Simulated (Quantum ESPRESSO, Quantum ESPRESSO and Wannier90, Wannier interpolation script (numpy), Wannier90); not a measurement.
# VRu: Hall response at cheaper and tighter settings

Aim: repeat the whole chain for VRu with tighter settings, and see what each step buys.

Calculated with Quantum ESPRESSO and Wannier90; PBE, plane waves, spinors with spin–orbit coupling; Wannier interpolation.

## (1) Set-up

Symmetry: P4/mmm, No. 123, tetragonal system. The conventional cell has a = 2.944 Å, b = 2.944 Å, c = 3.126 Å, α = 90.00°, β = 90.00°, γ = 90.00°. Nearest to V lie 8 Ru at 2.60 Å. Ru has 8 V at 2.60 Å nearest. Farther neighbours are not listed.

Structure file:

```cif
data_structure
_symmetry_space_group_name_H-M 'P 1'
_symmetry_Int_Tables_number 1
_cell_length_a 2.9440
_cell_length_b 2.9440
_cell_length_c 3.1260
_cell_angle_alpha 90.000
_cell_angle_beta 90.000
_cell_angle_gamma 90.000
_cell_volume 27.09
loop_
_atom_site_label
_atom_site_type_symbol
_atom_site_fract_x
_atom_site_fract_y
_atom_site_fract_z
_atom_site_occupancy
V1 V 0.50000 0.50000 0.50000 1
Ru2 Ru 0.00000 0.00000 0.00000 1
```

The cell is taken from the Crystallography Open Database. 

## (2) Self-consistent run, Quantum ESPRESSO

Without spin–orbit coupling the anomalous Hall conductivity of a collinear magnet vanishes, so the run uses two-component states. It also sets the energy scale for the windows of the Wannier step. With the coupling on, the direction of the moments lowers the symmetry and decides which components may be finite.

Starting order: parallel moments, majority spin along (0.00, 0.00, 1.00).

File scf.in:

```
&control
  calculation = 'scf', prefix = 'w', outdir = './tmp', pseudo_dir = './pseudo'
/
&system
  ibrav = 0, nat = 2, ntyp = 2
  ecutwfc = 63
  occupations = 'smearing', smearing = 'fd', degauss = 0.003675
  nbnd = 55
  noncolin = .true., lspinorb = .true.
  starting_magnetization(1) = 0.173, angle1(1) = 0.0000, angle2(1) = 0.0000
  starting_magnetization(2) = 0.141, angle1(2) = 0.0000, angle2(2) = 0.0000
/
&electrons
  conv_thr = 1e-09, mixing_beta = 0.4, mixing_mode = 'plain', electron_maxstep = 100
/
CELL_PARAMETERS angstrom
 2.94400000 0.00000000 0.00000000
 0.00000000 2.94400000 0.00000000
 0.00000000 0.00000000 3.12600000
ATOMIC_SPECIES
 V 1.0 V.upf
 Ru 1.0 Ru.upf
ATOMIC_POSITIONS crystal
 V 0.50000000 0.50000000 0.50000000
 Ru 0.00000000 0.00000000 0.00000000
K_POINTS automatic
 6 6 6 0 0 0
```

Command:

```console
> OMP_NUM_THREADS=1 mpirun -n 4 pw.x -nk 4 -in scf.in > scf.out
```

The program printed:

```text
[excerpt: banner, timings and solver notes left out]
Program PWSCF v.7.5 starts
     bravais-lattice index     =            0
     lattice parameter (alat)  =       5.5634  a.u.
     unit-cell volume          =     182.8358 (a.u.)^3
     number of atoms/cell      =            2
     number of atomic types    =            2
     number of electrons       =        29.00
     number of Kohn-Sham states=           55
[...]
Called by *egterg:
     Called by h_psi:
                                        0.00s GPU  (     774 calls)
     General routines
     Parallel routines
=------------------------------------------------------------------------------=
   JOB DONE.
=------------------------------------------------------------------------------=
=------------------------------------------------------------------------------=
   JOB DONE.
=------------------------------------------------------------------------------=
[key lines of the parts left out:]
total magnetization       =     0.00     0.00     0.00 Bohr mag/cell
!    total energy              =    -349.77026017 Ry
the Fermi energy is    20.7630 ev
convergence has been achieved in  24 iterations
```

Wall time 50 s (4 MPI ranks of Arm Neoverse V2, shared host); 3.3 min of CPU time.

Numbers from this step:

```yaml
fermi_energy: 20.76 eV
magnetization: 0, 0, 0 μB
absolute_magnetization: 0 μB
```

The moments are lost.

## (3) States on the Wannier mesh

This interface needs every point of a uniform mesh, without symmetry, and many empty states for the outer window.

File nscf.in:

```
&control
  calculation = 'nscf', prefix = 'w', outdir = './tmp', pseudo_dir = './pseudo', verbosity = 'low'
/
&system
  ibrav = 0, nat = 2, ntyp = 2
  ecutwfc = 63
  occupations = 'smearing', smearing = 'fd', degauss = 0.003675
  nbnd = 90
  noncolin = .true., lspinorb = .true.
  starting_magnetization(1) = 0.173, angle1(1) = 0.0000, angle2(1) = 0.0000
  starting_magnetization(2) = 0.141, angle1(2) = 0.0000, angle2(2) = 0.0000
  nosym = .true., noinv = .true.
/
&electrons
  conv_thr = 1e-09, mixing_beta = 0.4, mixing_mode = 'plain', electron_maxstep = 100, diago_full_acc = .true.
/
CELL_PARAMETERS angstrom
 2.94400000 0.00000000 0.00000000
 0.00000000 2.94400000 0.00000000
 0.00000000 0.00000000 3.12600000
ATOMIC_SPECIES
 V 1.0 V.upf
 Ru 1.0 Ru.upf
ATOMIC_POSITIONS crystal
 V 0.50000000 0.50000000 0.50000000
 Ru 0.00000000 0.00000000 0.00000000
K_POINTS crystal
64
 0.0000000000 0.0000000000 0.0000000000 0.01562500
 0.0000000000 0.0000000000 0.2500000000 0.01562500
 0.0000000000 0.0000000000 0.5000000000 0.01562500
 ... (the rest of the uniform mesh)
```

Command:

```console
> OMP_NUM_THREADS=1 mpirun -n 4 pw.x -nk 4 -in nscf.in > nscf.out
```

The program printed:

```text
[excerpt: banner, timings and solver notes left out]
[banner, memory and clock lines left out]
     bravais-lattice index     =            0
     lattice parameter (alat)  =       5.5634  a.u.
     unit-cell volume          =     182.8358 (a.u.)^3
     number of atoms/cell      =            2
     number of atomic types    =            2
     number of electrons       =        29.00
     number of Kohn-Sham states=           90
     kinetic-energy cutoff     =      63.0000  Ry
     charge density cutoff     =     252.0000  Ry
[...]
43.4208  43.4213  50.0699  50.0707  50.7491  50.7499  51.6452  51.6461
    52.5157  52.5163  52.8332  52.8339  52.8771  52.8779  55.4113  55.4122
    57.5505  57.5513  58.3898  58.3902  63.0792  63.0798  63.6787  63.6797
    64.8289  64.8297  65.3530  65.3536  66.5994  66.6000  68.0915  68.0925
    69.6658  69.6666
     the Fermi energy is    20.7482 ev
     (compare with:    20.7630 eV, computed in scf)
     XML data file, pseudopotentials, collected wavefunctions
                                        0.00s GPU  (     594 calls)
                                        0.00s GPU  (     594 calls)
```

Elapsed: 52 s, on 4 MPI ranks.

## (4) Overlaps, projections and spin matrices

Overlaps between neighbouring points give spreads and the position operator; the spin matrices serve the spin current.

File pw2wan.in:

```
&inputpp
  outdir = './tmp', prefix = 'w', seedname = 'w'
  write_mmn = .true., write_amn = .true., write_spn = .true., spn_formatted = .true.
/
```

Command:

```console
> OMP_NUM_THREADS=1 mpirun -n 4 pw2wannier90.x -in pw2wan.in > pw2wannier90.out
```

The program printed:

```text
[excerpt: banner, timings and solver notes left out]
[banner, memory and clock lines left out]
     Reading nscf_save data
     ./tmp/w.save/
     IMPORTANT: XC functional enforced from input :
     Exchange-correlation= PBE
                           (   1   4   3   4   0   0   0)
     Any further DFT definition will be discarded
     Please, verify this is what you really want
     Check: negative core charge=   -0.000002
     Reading collected, re-writing distributed wavefunctions
      Spin CASE ( non-collinear )
  Wannier mode is: standalone
  -----------------
[...]
0.500000    0.500000    0.530910  0  1  1    1.000000
[... cut ...]
  *** Compute  A projections
  Number of local k points =       64
  AMN calculated
  ---------------
  *** Compute  M
  ---------------
  Number of local k points =       64
  MMN calculated
  ------------------
  *** Compute  Spin
  ------------------
  Number of local k points =       64
  SPIN calculated
  *** Orbital terms are not computed
  *** SHC terms are not computed
  ----------------
  *** Write bands
  ----------------
  *** Plot info is not printed
  *** Parity info is not printed
  ------------
  *** Stop pp
  ------------
     Internal routines:
     Internal routines:
```

Elapsed: 14 s, on 4 MPI ranks.

## (5) Wannier90

The subspace is chosen for smoothness across the zone with the frozen states kept; with no localisation steps the functions are the projections of the trial orbitals on that subspace.

File w.win:

```
num_wann = 36
num_bands = 74
exclude_bands = 1-16
dis_win_max = 66.03
dis_froz_max = 22.76
dis_num_iter = 40
dis_conv_tol = 1e-7
dis_mix_ratio = 0.8
num_iter = 0
conv_tol = 1e-6
conv_window = 4
num_print_cycles = 50
guiding_centres = true
spinors = true
spn_formatted = true
write_u_matrices = true
begin projections
f=0.500000,0.500000,0.500000:s;p;d
f=0.000000,0.000000,0.000000:s;p;d
end projections
begin unit_cell_cart
ang
 2.94400000 0.00000000 0.00000000
 0.00000000 2.94400000 0.00000000
 0.00000000 0.00000000 3.12600000
end unit_cell_cart
begin atoms_frac
V 0.50000000 0.50000000 0.50000000
Ru 0.00000000 0.00000000 0.00000000
end atoms_frac
mp_grid = 4 4 4
begin kpoints
 0.0000000000 0.0000000000 0.0000000000
 0.0000000000 0.0000000000 0.2500000000
 0.0000000000 0.0000000000 0.5000000000
 ... (the rest of the uniform mesh)
end kpoints
```

Command:

```console
> OMP_NUM_THREADS=1 mpirun -n 4 wannier90.x w > wannier90.out
```

The program printed:

```text
[excerpt: banners, tables of k-points and intermediate centres left out]
                                    SYSTEM
                                    ------
                              Lattice Vectors (Ang)
                    a_1     2.944000   0.000000   0.000000
                    a_2     0.000000   2.944000   0.000000
                    a_3     0.000000   0.000000   3.126000
                   Unit Cell Volume:      27.09347  (Ang^3)
                        Reciprocal-Space Vectors (Ang^-1)
                    b_1     2.134234   0.000000   0.000000
[...]
 All done: wannier90 exiting
```

Hardware: 4 MPI ranks.

Wannier90's subspace iteration was stopped at its cap, which is common practice; the check of the interpolation is the first test of the model.

This step gave:

* gauge-invariant spread: 25.73 Å²
* diagonal spread: 4.96e-5 Å²
* off-diagonal spread: 18.66 Å²
* total spread: 44.39 Å²

## (6) Interpolation on dense meshes

Now the model is summed over the zone. Several meshes show the convergence; the finer ones use the symmetry of the state to skip equivalent points.

A script takes Wannier90's subspace and gauge as they are, with no iterations of its own, and reads the exact spin matrices. Pairs of states closer than 0.02 eV are damped in the spin and orbital sums (the key broadening serves the optics alone). Meshes are rounded to multiples of the Wannier mesh, and the results are averaged over the point group, which imposes its zeros and equalities. Vectors are given as (σ_yz, σ_zx, σ_xy). The axis is that of the majority spin, which the programs print as a positive magnetization (up less down electrons); the magnetic moment of electrons points against their spin, so papers that count along it give the other sign.

File berry.in:

```
seed = w
model = wannier90
reduce_mesh = true
fermi_energy = 20.76303
temperature = 100
threads = 4
electrons = 13
meshes = 20 20 20  48 48 48  68 68 68
outer_window = 12.67 66.03
frozen_window = 12.67 22.76
broadening = 0.1
```

Command:

```console
> python berry.py berry.in
```

The program printed:

```text
Wannier interpolation of Berry-phase quantities

 bands 74, functions 36, k-points 64 (4 4 4), neighbours 6
 states in the outer window: 66 to 72; frozen: 16 to 22
 subspace: Omega_I = 25.7268 A^2 [...]; least singular value of the projections 1.16e-01; [...]; share on the trial orbitals 0.9901
 total spread 44.3852 A^2
   n      centre (A)                     spread (A^2)
   1    1.4720    1.4720    1.5630     1.8756
   2    1.4720    1.4720    1.5630     1.8757
   3    1.4720    1.4720    1.5630     1.8139
   4    1.4720    1.4720    1.5630     1.8140
   5    1.4720    1.4720    1.5630     1.7697
   6    1.4720    1.4720    1.5630     1.7698
[...]
sums are averaged over 32 operations of the point group (16 with time reversal)
 Fermi level of the model for 13 electrons at 100 K: 20.8095 eV (+47 meV from the typed one)
 model ready after 5 s

 anomalous Hall conductivity at the Fermi level (S/cm)
   mesh            T = 0: yz          zx          xy    |  T: yz          zx          xy       seconds   points summed
   20   20   20          0.0         0.0         0.0  |         0.0         0.0         0.0       5.2      8000
   48   48   48          0.0         0.0         0.0  |         0.0         0.0         0.0       8.0     12544
   68   68   68          0.0         0.0         0.0  |         0.0         0.0         0.0      16.4     25920
 mesh 20 20 20: spin Hall z:xy x:yz y:zx     -26.2     -76.8     -32.3; orbital    5107.5    4327.5    3865.5; Nernst   0.000   0.000   0.000
 mesh 48 48 48: spin Hall z:xy x:yz y:zx     -39.9     108.9     164.5; orbital    5038.1    4272.0    3960.8; Nernst   0.000   0.000   0.000
 mesh 68 68 68: spin Hall z:xy x:yz y:zx     -47.3      86.2     135.6; orbital    5038.2    4263.4    3945.8; Nernst   0.000   0.000   0.000
 largest part removed by the averaging on the shifted mesh 20 20 20 (noise of model and mesh): ahc 12, shc 44, ohc 307

 at the Fermi level, T = 100 K: states below 13.000, density of states 3.478 /eV a cell
[...]
plasma energies xx yy zz (eV):    6.065    6.065    5.522
[...]
spin Hall conductivity ((hbar/e) S/cm); rows current, columns field
   x         0.0        0.0        0.0
             0.0        0.0       86.2
             0.0     -135.6        0.0
   y         0.0        0.0      -86.2
             0.0        0.0        0.0
           135.6        0.0        0.0
   z         0.0      -47.3        0.0
            47.3        0.0        0.0
             0.0        0.0        0.0
 orbital (atom-centred) Hall conductivity ((hbar/e) S/cm); rows current, columns field
   x         0.0        0.0        0.0
             0.0        0.0     4263.4
             0.0    -3945.8        0.0
   y         0.0        0.0    -4263.4
             0.0        0.0        0.0
          3945.8        0.0        0.0
   z         0.0     5038.2        0.0
         -5038.2        0.0        0.0
             0.0        0.0        0.0
[...]
done after 35 s
```

It took 36 s on 4 threads; peak memory 0.36 GiB.

The model could not be held against a path, so its sums are not taken as properties.

Numbers from this step:

| Quantity | Value |
| --- | --- |
| least singular value of the projections | 0.1155 |

## (7) The state with spin–orbit coupling, Quantum ESPRESSO

The chain is run anew with the cutoff, the self-consistent mesh, the Wannier mesh and the top of the frozen window raised together, so their effects aren't told apart.

Starting order: parallel moments, majority spin along (0.00, 0.00, 1.00).

scf.in: that of step 2 with these lines changed.

```diff
@@ -5,3 +5,3 @@
   ibrav = 0, nat = 2, ntyp = 2
-  ecutwfc = 63
+  ecutwfc = 71
   occupations = 'smearing', smearing = 'fd', degauss = 0.003675
@@ -26,2 +26,2 @@
 K_POINTS automatic
- 6 6 6 0 0 0
+ 7 7 7 0 0 0
```

Command:

```console
> OMP_NUM_THREADS=1 mpirun -n 4 pw.x -nk 4 -in scf.in > scf.out
```

The program printed:

```text
[excerpt: banner, timings and solver notes left out]
[banner, memory and clock lines left out]
     bravais-lattice index     =            0
     lattice parameter (alat)  =       5.5634  a.u.
     unit-cell volume          =     182.8358 (a.u.)^3
     number of atoms/cell      =            2
     number of atomic types    =            2
     number of electrons       =        29.00
[...]
xc contribution           =     -57.03940813 Ry
     ewald contribution        =    -271.21799475 Ry
     total magnetization       =    -0.00    -0.00     0.37 Bohr mag/cell
     absolute magnetization    =     0.46 Bohr mag/cell
     convergence has been achieved in  19 iterations
     XML data file, charge density, pseudopotentials, collected wavefunctions
                                        0.00s GPU  (     584 calls)
                                        0.00s GPU  (     584 calls)
[key lines of the parts left out:]
!    total energy              =    -349.78517715 Ry
the Fermi energy is    20.7750 ev
```

The job ended after 43 s (4 MPI ranks).

Read from the output:

```
Fermi energy           : 20.77 eV
magnetization          : 0, 0, 0.37 μB
absolute magnetization : 0.46 μB
```

The largest moment ends at 0.36 μB, far under the largest typed one.

Against the run before, the free energy moves by -101 meV an atom.

## (8) Wannier90

Wannier90 is run for this member, with no localisation steps.

w.win: that of step 5 with these lines changed.

```diff
@@ -3,4 +3,4 @@
 exclude_bands = 1-16
-dis_win_max = 66.03
-dis_froz_max = 22.76
+dis_win_max = 67.69
+dis_froz_max = 23.77
 dis_num_iter = 40
@@ -30,7 +30,7 @@
 end atoms_frac
-mp_grid = 4 4 4
+mp_grid = 5 5 5
 begin kpoints
  0.0000000000 0.0000000000 0.0000000000
- 0.0000000000 0.0000000000 0.2500000000
- 0.0000000000 0.0000000000 0.5000000000
+ 0.0000000000 0.0000000000 0.2000000000
+ 0.0000000000 0.0000000000 0.4000000000
  ... (the rest of the uniform mesh)
```

Command:

```console
> OMP_NUM_THREADS=1 mpirun -n 4 wannier90.x w > wannier90.out
```

The program printed:

```text
[excerpt: banners, tables of k-points and intermediate centres left out]
                                    SYSTEM
                                    ------
                              Lattice Vectors (Ang)
                    a_1     2.944000   0.000000   0.000000
                    a_2     0.000000   2.944000   0.000000
                    a_3     0.000000   0.000000   3.126000
                   Unit Cell Volume:      27.09347  (Ang^3)
                        Reciprocal-Space Vectors (Ang^-1)
                    b_1     2.134234   0.000000   0.000000
[...]
 All done: wannier90 exiting
```

Wannier90's subspace iteration was stopped at its cap, which is common practice; the check of the interpolation is the first test of the model.

Read from the output:

```
gauge-invariant spread : 26.22 Å²
diagonal spread        : 3.79e-5 Å²
off-diagonal spread    : 19.23 Å²
total spread           : 45.45 Å²
```

(Part 1 of 2 ends here.)

[Logs and program files are shortened in this print: banners, set-up blocks, solver, clock and traceback lines can be left out without a mark of their own.]

[Logs are printed without paths, hosts, clocks, repeated set-up lines and the standing remarks that a program may print on its own settings, such as how far it seeks lower states.]

[Hosts, paths, dates, database ids (printed as entryN), source tags and the programs' standing remarks are cut or masked in the printed files.]

[Where a cell is said to come from a database of computed structures, the database is the Materials Project.]

[Lattice constants of own cells that a recipe calls measured were typed without a cited source.]
